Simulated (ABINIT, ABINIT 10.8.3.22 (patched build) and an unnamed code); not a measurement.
# TaAgO3 (Pm-3m): Bethe-Salpeter spectra with ABINIT

Wanted: excitons and ε₂ of TaAgO3 (Pm-3m), with cost.

Main program and level: ABINIT 10.8.3.22 (patched build) and the unnamed code; PBEsol and many-body steps on it, plane waves.

Report form: the programs' logs are mostly left out.

**1. The starting structure**

Symmetry: Pm-3m, No. 221, cubic system. Conventional cell: a = 3.999 Å, b = 3.999 Å, c = 3.999 Å, α = 90.00°, β = 90.00°, γ = 90.00°. Ta has 6 O at 2.00 Å nearest. Nearest to Ag lie 12 O at 2.83 Å. Nearest to O lie 2 Ta at 2.00 Å. Farther neighbours and most contacts between anions are not listed.

Structure file:

```cif
data_structure
_symmetry_space_group_name_H-M 'Pm-3m'
_symmetry_Int_Tables_number 221
_cell_length_a 3.9994
_cell_length_b 3.9994
_cell_length_c 3.9994
_cell_angle_alpha 90.000
_cell_angle_beta 90.000
_cell_angle_gamma 90.000
_cell_volume 63.97
loop_
_atom_site_label
_atom_site_type_symbol
_atom_site_symmetry_multiplicity
_atom_site_Wyckoff_symbol
_atom_site_fract_x
_atom_site_fract_y
_atom_site_fract_z
_atom_site_occupancy
Ta1 Ta 1 a 0.00000 0.00000 0.00000 1
Ag1 Ag 1 b 0.50000 0.50000 0.50000 1
O1 O 3 d 0.00000 0.00000 0.50000 1
```

The cell and positions are those that the Materials Project relaxed with its own functionals (PBE, PBE+U or r2SCAN), kept fixed. Spin-orbit coupling is left out unless a step names it.

**2. Empty states on the mesh, 2×2×2 mesh, 60 bands**

This step: ABINIT 10.8.3.22 (patched build); DFT, PBEsol, plane waves, norm-conserving pseudopotentials.

The sums over transitions need many empty states on a uniform mesh; this step solves for them.

run.abi reads:

```
acell 3*1.0 Angstrom
rprim 
  3.999370000000 0.000000000000 0.000000000000
  0.000000000000 3.999370000000 0.000000000000
  0.000000000000 0.000000000000 3.999370000000
ntypat 3
znucl 73 47 8
natom 5
typat 1 2 3 3 3
xred 
  0.000000000000 0.000000000000 0.000000000000
  0.500000000000 0.500000000000 0.500000000000
  0.000000000000 0.000000000000 0.500000000000
  0.000000000000 0.500000000000 0.000000000000
  0.500000000000 0.000000000000 0.000000000000
pp_dirpath "pseudos"
pseudos "Ta.upf, Ag.upf, O.upf"
ecut 37
ngkpt 2 2 2
nshiftk 1
shiftk 0 0 0
kptopt 1
chksymbreak 0
iscf -2
irdden 1
istwfk *1
nband 60
nbdbuf 4
tolwfr 1e-09
nstep 60
prtvol 0
indata_prefix "in"
outdata_prefix "out"
tmpdata_prefix "tmp"
```

Launch:

```
> abinit run.abi > log
```

Numbers from this step:

- gap: 1.588 eV
- k of the valence top: 0.5, 0.5, 0
- k of the conduction bottom: 0, 0, 0
- least direct gap: 2.171 eV
- k points computed: 4
- lowest point of the top converged band, above the valence top: 30.73 eV

On this mesh the gap is 1.588 eV.

The density comes from a self-consistent run that is not shown.

**3. Screening, 2×2×2 mesh, 56 bands, screening to 98 eV**

The RPA dielectric matrix is built and inverted for each q.

This step: RPA screening on PBEsol, plane waves, norm-conserving pseudopotentials.

run.abi: that of step 2 with these lines changed.

```diff
@@ -23,10 +23,11 @@
 chksymbreak 0
-iscf -2
-irdden 1
 istwfk *1
-nband 60
-nbdbuf 4
-tolwfr 1e-09
-nstep 60
-prtvol 0
+occopt 1
+irdwfk 1
+optdriver 3
+nband 56
+ecuteps 3.6
+inclvkb 2
+awtr 1
+symchi 1
 indata_prefix "in"
```

Launch:

```
> abinit run.abi > log
```

This step gave:

```
ε∞ with local fields, on this mesh, along the program's q direction : 11.71
the same without local fields                                       : 12.13
plasma frequency                                                    : 32.83 eV
plane waves in the screening matrix                                 : 147
```

Local fields lower ε∞ by 4 %. On a Γ-centred mesh this coarse the value itself is usually too large, while a short band sum pulls it down.

**4. Self-energy, 2×2×2 mesh, 56 bands, screening to 98 eV**

The self-energy is evaluated for the states that the input lists, and the levels follow from it, in one-shot runs by the linearised quasiparticle equation.

This step: G0W0 on PBEsol, plane waves, norm-conserving pseudopotentials.

run.abi: that of step 3 with these lines changed.

```diff
@@ -26,8 +26,19 @@
 irdwfk 1
-optdriver 3
+optdriver 4
 nband 56
+gwcalctyp 0
+ecutsigx 37
+symsigma 1
+nkptgw 3
+kptgw 
+  0.5000000000 0.5000000000 0.0000000000
+  0.0000000000 0.0000000000 0.0000000000
+  0.5000000000 0.0000000000 0.0000000000
+bdgw 
+  23 27
+  23 29
+  24 28
 ecuteps 3.6
-inclvkb 2
-awtr 1
-symchi 1
+irdscr 1
+ppmodel 1
 indata_prefix "in"
```

Launch:

```
> abinit run.abi > log
```

Numbers from this step:

| Quantity | Value |
| --- | --- |
| G0W0 gap on the points computed | 2.345 eV |
| starting gap on the mesh | 1.588 eV |
| k of the valence top | 0.5, 0.5, 0 |
| k of the conduction bottom | 0, 0, 0 |
| least direct G0W0 gap on the computed points | 3.463 eV |

The gap on the mesh goes from 1.59 eV to 2.34 eV, a correction of +0.76 eV.

The gap opens by 0.757 eV; the next steps shift the empty bands rigidly by 0.757 eV. The least direct G0W0 gap is 3.463 eV, so this shift leaves the direct transitions −0.53 eV off.

**5. Excitons**

Light makes an electron and a hole together. The Bethe-Salpeter equation adds their screened attraction and their exchange, in a window of bands around the gap.

This step: Bethe-Salpeter equation on PBEsol with a scissors shift, plane waves, norm-conserving pseudopotentials.

run.abi: that of step 4 with these lines changed.

```diff
@@ -26,19 +26,17 @@
 irdwfk 1
-optdriver 4
-nband 56
-gwcalctyp 0
-ecutsigx 37
-symsigma 1
-nkptgw 3
-kptgw 
-  0.5000000000 0.5000000000 0.0000000000
-  0.0000000000 0.0000000000 0.0000000000
-  0.5000000000 0.0000000000 0.0000000000
-bdgw 
-  23 27
-  23 29
-  24 28
+optdriver 99
+bs_calctype 1
+mbpt_sciss 0.757 eV
+bs_loband 12
+nband 31
+bs_exchange_term 1
+bs_coulomb_term 11
+bs_coupling 0
+bs_algorithm 1
+bs_freq_mesh 0 9 0.05 eV
+zcut 0.15 eV
 ecuteps 3.6
+ecutwfn 18.5
+inclvkb 2
 irdscr 1
-ppmodel 1
 indata_prefix "in"
```

Launch:

```
> abinit run.abi > log
```

This step gave:

```yaml
direct_gap_of_the_transition_levels: 2.928 eV
transitions_in_the_window: 672
first_strong_exciton_over_a_fiftieth_of_the_strongest_listed: 2.543 eV
lowest_state: 2.529 eV
binding_of_the_lowest_state_below_the_direct_gap: 0.3993 eV
coulomb_term_of_one_mesh_cell: 0.4367 eV
```

The binding is 0.91 times the screened Coulomb term of one mesh cell (0.44 eV), so it is not shown settled.

The lowest state lies at 2.529 eV, 0.399 eV under the direct gap.

Lines within 3 meV are set at the lowest of them, and the highest group, which the list may cut short, is left out. Lines of the exciton spectrum (strongest = 100):

| position (eV) | lines merged | oscillator strength, relative |
| --- | --- | --- |
| 2.529 | 3 | 0.9 |
| 2.543 | 3 | 100 |
| 2.591 | 2 | 0.1 |
| 2.614 | 1 | 0.0 |
| 3.128 | 3 | 46 |
| 3.343 | 3 | 0.0 |

The ε₂ has structure finer than the step of the table below, so its rows give means over 0.2 eV, whole bins alone (the curve runs from 0 to 9 eV). Peaks (eV: height): BSE 2.55: 32.0, 3.15: 17.8, 5.50: 10.6, 6.50: 10.3, 7.45: 26.0; no electron-hole interaction 2.95: 22.3, 3.45: 14.6, 4.30: 22.7, 6.00: 9.61, 6.95: 9.06, 8.25: 15.2, 8.70: 15.9; Kohn-Sham, no shift 2.15: 22.2, 2.70: 14.6, 3.50: 22.6, 5.25: 9.54, 6.20: 9.00, 7.50: 15.2, 7.95: 15.9.

Mean over the three Cartesian directions of q; broadening 0.15 eV; transition window only. Limits: finite bands, cutoff and mesh; d shell near the gap, gap tends to lie low; no spin-orbit coupling; coarse k mesh; exciton not shown settled in the k mesh. ε₂ against photon energy; means over each step:

| photon energy (eV) | BSE | no electron-hole interaction | Kohn-Sham, no shift |
| --- | --- | --- | --- |
| 0.2 | 0.0546 | 0.0308 | 0.0663 |
| 0.4 | 0.112 | 0.0630 | 0.138 |
| 0.6 | 0.178 | 0.0980 | 0.222 |
| 0.8 | 0.256 | 0.138 | 0.327 |
| 1.0 | 0.354 | 0.185 | 0.472 |
| 1.2 | 0.487 | 0.242 | 0.690 |
| 1.4 | 0.680 | 0.317 | 1.06 |
| 1.6 | 0.985 | 0.419 | 1.80 |
| 1.8 | 1.53 | 0.568 | 3.73 |
| 2.0 | 2.67 | 0.802 | 10.9 |
| 2.2 | 5.86 | 1.22 | 19.7 |
| 2.4 | 18.0 | 2.10 | 10.1 |
| 2.6 | 26.5 | 4.58 | 11.3 |
| 2.8 | 11.9 | 13.9 | 11.4 |
| 3.0 | 12.9 | 18.2 | 7.28 |
| 3.2 | 15.5 | 9.24 | 12.4 |
| 3.4 | 13.6 | 12.5 | 18.6 |
| 3.6 | 11.9 | 9.99 | 18.2 |
| 3.8 | 11.9 | 7.63 | 6.67 |
| 4.0 | 9.20 | 14.1 | 3.05 |
| 4.2 | 3.63 | 19.9 | 2.10 |
| 4.4 | 2.09 | 15.4 | 2.16 |
| 4.6 | 1.75 | 5.43 | 3.77 |
| 4.8 | 2.10 | 2.74 | 5.78 |
| 5.0 | 4.07 | 2.04 | 5.60 |
| 5.2 | 7.15 | 2.34 | 8.51 |
| 5.4 | 9.29 | 4.33 | 5.29 |
| 5.6 | 7.38 | 5.87 | 2.48 |
| 5.8 | 3.13 | 5.90 | 2.38 |
| 6.0 | 2.29 | 8.63 | 4.59 |
| 6.2 | 3.10 | 4.31 | 8.03 |
| 6.4 | 7.22 | 2.32 | 4.11 |
| 6.6 | 8.57 | 2.60 | 2.72 |
| 6.8 | 5.88 | 5.59 | 3.19 |
| 7.0 | 6.58 | 7.56 | 4.85 |
| 7.2 | 10.7 | 3.54 | 5.75 |
| 7.4 | 22.6 | 2.68 | 12.2 |
| 7.6 | 15.9 | 3.60 | 12.3 |
| 7.8 | 8.13 | 4.91 | 10.8 |
| 8.0 | 5.27 | 6.65 | 14.0 |
| 8.2 | 5.05 | 13.5 | 7.63 |
| 8.4 | 4.36 | 11.1 | 4.52 |
| 8.6 | 2.97 | 12.1 | 3.32 |
| 8.8 | 2.91 | 12.8 | 2.84 |

**6. Triplet (no exchange term)**

run.abi: that of step 5 with these lines changed.

```diff
@@ -29,5 +29,5 @@
 mbpt_sciss 0.757 eV
-bs_loband 12
-nband 31
-bs_exchange_term 1
+bs_loband 15
+nband 29
+bs_exchange_term 0
 bs_coulomb_term 11
@@ -35,3 +35,3 @@
 bs_algorithm 1
-bs_freq_mesh 0 9 0.05 eV
+bs_freq_mesh 0 7 0.05 eV
 zcut 0.15 eV
```

Launch:

```
> abinit run.abi > log
```

The lowest triplet lies at 2.493 eV; without spin-orbit coupling triplets are dark, so no spectrum is read.

**7. Beyond Tamm-Dancoff**

run.abi: that of step 6 with these lines changed.

```diff
@@ -31,5 +31,5 @@
 nband 29
-bs_exchange_term 0
+bs_exchange_term 1
 bs_coulomb_term 11
-bs_coupling 0
+bs_coupling 1
 bs_algorithm 1
```

Launch:

```
> abinit run.abi > log
```

Numbers from this step:

```
direct gap of the transition levels              : 2.928 eV
transitions in the window                        : 352
lowest state                                     : 2.53 eV
binding of the lowest state below the direct gap : 0.3984 eV
Coulomb term of one mesh cell                    : 0.4367 eV
```

The binding is 0.91 times the screened Coulomb term of one mesh cell (0.44 eV), so it is not shown settled.

The lowest state lies at 2.530 eV, 0.398 eV under the direct gap.

**8. RPA with local fields (no direct term)**

run.abi: that of step 7 with these lines changed.

```diff
@@ -29,9 +29,9 @@
 mbpt_sciss 0.757 eV
-bs_loband 15
-nband 29
+bs_loband 12
+nband 31
 bs_exchange_term 1
-bs_coulomb_term 11
-bs_coupling 1
-bs_algorithm 1
-bs_freq_mesh 0 7 0.05 eV
+bs_coulomb_term 0
+bs_coupling 0
+bs_algorithm 2
+bs_freq_mesh 0 9 0.05 eV
 zcut 0.15 eV
@@ -41,2 +41,4 @@
 irdscr 1
+bs_haydock_niter 300
+bs_haydock_tol -0.02 0
 indata_prefix "in"
```

Launch:

```
> abinit run.abi > log
```

This step gave:

| Quantity | Value |
| --- | --- |
| direct gap of the transition levels | 2.928 eV |
| transitions in the window | 672 |

The ε₂ has structure finer than the step of the table below, so its rows give means over 0.25 eV, whole bins alone (the curve runs from 0 to 9 eV). Peaks (eV: height): BSE 2.950: 21.2, 3.500: 14.9, 4.350: 23.6, 6.150: 9.52, 6.950: 9.25, 8.300: 13.1, 8.750: 17.9; no electron-hole interaction 2.950: 22.3, 3.450: 14.6, 4.300: 22.7, 6.000: 9.61, 6.950: 9.06, 8.250: 15.2, 8.700: 15.9; Kohn-Sham, no shift 2.150: 22.2, 2.700: 14.6, 3.500: 22.6, 5.250: 9.54, 6.200: 9.00, 7.500: 15.2, 7.950: 15.9.

Mean over the three Cartesian directions of q; broadening 0.15 eV; transition window only. Limits: finite bands, cutoff and mesh; d shell near the gap, gap tends to lie low; no spin-orbit coupling; coarse k mesh. Table of ε₂ by photon energy; means over each step:

| photon energy (eV) | BSE | no electron-hole interaction | Kohn-Sham, no shift |
| --- | --- | --- | --- |
| 0.25 | 0.0362 | 0.0388 | 0.0837 |
| 0.50 | 0.0747 | 0.0802 | 0.178 |
| 0.75 | 0.119 | 0.127 | 0.299 |
| 1.00 | 0.172 | 0.185 | 0.474 |
| 1.25 | 0.240 | 0.260 | 0.769 |
| 1.50 | 0.336 | 0.365 | 1.37 |
| 1.75 | 0.480 | 0.527 | 3.11 |
| 2.00 | 0.727 | 0.808 | 11.2 |
| 2.25 | 1.22 | 1.39 | 17.3 |
| 2.50 | 2.57 | 3.06 | 9.54 |
| 2.75 | 8.61 | 10.9 | 12.3 |
| 3.00 | 17.4 | 17.6 | 7.59 |
| 3.25 | 9.24 | 9.52 | 14.1 |
| 3.50 | 12.8 | 12.4 | 20.2 |
| 3.75 | 7.20 | 7.60 | 9.09 |
| 4.00 | 10.3 | 13.9 | 3.12 |
| 4.25 | 18.6 | 20.2 | 2.05 |
| 4.50 | 13.3 | 9.46 | 2.77 |
| 4.75 | 3.93 | 3.20 | 5.40 |
| 5.00 | 2.20 | 2.07 | 5.79 |
| 5.25 | 2.53 | 2.72 | 8.16 |
| 5.50 | 5.17 | 5.36 | 3.49 |
| 5.75 | 4.56 | 5.77 | 2.30 |
| 6.00 | 6.28 | 8.20 | 4.73 |
| 6.25 | 6.82 | 3.60 | 7.16 |
| 6.50 | 2.97 | 2.29 | 3.16 |
| 6.75 | 4.47 | 4.60 | 2.95 |
| 7.00 | 7.67 | 7.26 | 4.75 |
| 7.25 | 3.30 | 3.21 | 7.07 |
| 7.50 | 2.60 | 2.92 | 13.5 |
| 7.75 | 4.69 | 4.73 | 10.4 |
| 8.00 | 6.16 | 6.90 | 13.5 |
| 8.25 | 11.7 | 13.5 | 6.76 |
| 8.50 | 10.5 | 10.4 | 3.67 |
| 8.75 | 15.3 | 13.6 | 3.03 |

**9. Dielectric constant by perturbation theory**

This step: unnamed code; DFT, PBEsol, linear response to an electric field, plane waves, PAW.

ε∞ sets how strongly the crystal screens. Perturbation theory gives it with local fields and without a sum over empty bands.

input.yaml reads:

```yaml
crystal:
  lattice:
    - [3.99937, 0.0, 0.0]
    - [0.0, 3.99937, 0.0]
    - [0.0, 0.0, 3.99937]
  atoms:
    - { symbol: Ta, position: [0.0, 0.0, 0.0] }
    - { symbol: Ag, position: [0.5, 0.5, 0.5] }
    - { symbol: O, position: [0.0, 0.0, 0.5] }
    - { symbol: O, position: [0.0, 0.5, 0.0] }
    - { symbol: O, position: [0.5, 0.0, 0.0] }
kpoints:
  mp_grid: { grid: [6, 6, 6] }
hamiltonian:
  xc: pbesol
scf:
  occupations: { method: fixed }
dielectric: {}
```

Launch:

```
> dft run input.yaml --threads 1 --pin off --max-ram 1382MiB --backend cpu --events-out ev --progress --plain --runs-dir out
```

Wall time 52 s (1 thread); peak memory 0.58 GiB.

The field response gives a mean ε∞ of 6.75, which the model screening below takes as its input.

**10. Model screening**

This step: ABINIT 10.8.3.22 (patched build); Bethe-Salpeter equation on PBEsol with a scissors shift, plane waves, norm-conserving pseudopotentials.

run.abi: that of step 8 with these lines changed.

```diff
@@ -32,3 +32,3 @@
 bs_exchange_term 1
-bs_coulomb_term 0
+bs_coulomb_term 21
 bs_coupling 0
@@ -40,3 +40,4 @@
 inclvkb 2
-irdscr 1
+mdf_epsinf 6.75
+irdden 1
 bs_haydock_niter 300
```

Launch:

```
> abinit run.abi > log
```

This step gave:

```yaml
direct_gap_of_the_transition_levels: 2.928 eV
transitions_in_the_window: 672
coulomb_term_of_one_mesh_cell: 0.7576 eV
```

**11. Empty states on the mesh, 4×4×4 mesh, 42 bands**

This step: DFT, PBEsol, plane waves, norm-conserving pseudopotentials.

run.abi: that of step 10 with these lines changed.

```diff
@@ -18,28 +18,15 @@
 ecut 37
-ngkpt 2 2 2
+ngkpt 4 4 4
 nshiftk 1
-shiftk 0 0 0
-kptopt 1
+shiftk 0.11 0.21 0.31
+kptopt 3
 chksymbreak 0
+iscf -2
+irdden 1
 istwfk *1
-occopt 1
-irdwfk 1
-optdriver 99
-bs_calctype 1
-mbpt_sciss 0.757 eV
-bs_loband 12
-nband 31
-bs_exchange_term 1
-bs_coulomb_term 21
-bs_coupling 0
-bs_algorithm 2
-bs_freq_mesh 0 9 0.05 eV
-zcut 0.15 eV
-ecuteps 3.6
-ecutwfn 18.5
-inclvkb 2
-mdf_epsinf 6.75
-irdden 1
-bs_haydock_niter 300
-bs_haydock_tol -0.02 0
+nband 42
+nbdbuf 4
+tolwfr 1e-09
+nstep 60
+prtvol 0
 indata_prefix "in"
```

Launch:

```
> abinit run.abi > log
```

Numbers from this step:

```yaml
gap: 1.855 eV
k_of_the_valence_top: -0.4725, -0.4475, 0.0775
k_of_the_conduction_bottom: 0.0275, 0.0525, 0.0775
least_direct_gap: 2.331 eV
k_points_computed: 64
lowest_point_of_the_top_converged_band_above_the_valence_top: 14.72 eV
```

On this mesh the gap is 1.855 eV.

**12. Denser, shifted k mesh (4×4×4)**

This step: Bethe-Salpeter equation on PBEsol with a scissors shift, plane waves, norm-conserving pseudopotentials.

run.abi: that of step 11 with these lines changed.

```diff
@@ -23,10 +23,23 @@
 chksymbreak 0
-iscf -2
+istwfk *1
+occopt 1
+irdwfk 1
+optdriver 99
+bs_calctype 1
+mbpt_sciss 0.757 eV
+bs_loband 12
+nband 31
+bs_exchange_term 1
+bs_coulomb_term 21
+bs_coupling 0
+bs_algorithm 2
+bs_freq_mesh 0 9 0.05 eV
+zcut 0.15 eV
+ecuteps 3
+ecutwfn 18.5
+inclvkb 2
+mdf_epsinf 6.75
 irdden 1
-istwfk *1
-nband 42
-nbdbuf 4
-tolwfr 1e-09
-nstep 60
-prtvol 0
+bs_haydock_niter 300
+bs_haydock_tol -0.02 0
 indata_prefix "in"
```

Launch:

```
> abinit run.abi > log
```

This step gave:

```
direct gap of the transition levels : 3.089 eV
transitions in the window           : 5376
Coulomb term of one mesh cell       : 0.3788 eV
```

(Continued in part 2 of 2.)

[Paths, hosts, dates, memory and timing lines, banners, echoed tables and standing remarks are left out of the program output.]

[Logs are printed without paths, hosts, clocks, repeated set-up lines and the standing remarks that a program may print on its own settings, such as how far it seeks lower states.]

[Runs of the session that timed out or met a known fault of the program may be left out.]

[Hosts, paths, dates, database ids (printed as entryN), source tags and the programs' standing remarks are cut or masked in the printed files.]

[G0W0 gaps are taken among the corrected bands and points alone; a level outside them can change the order at an edge.]

[Where the unnamed code stands beside ABINIT at settings called matched, ABINIT's density can come from a denser mesh and the files from another edition; pairs whose starting gaps differed by over 0.03 eV were left out, so agreement reads better than it is.]
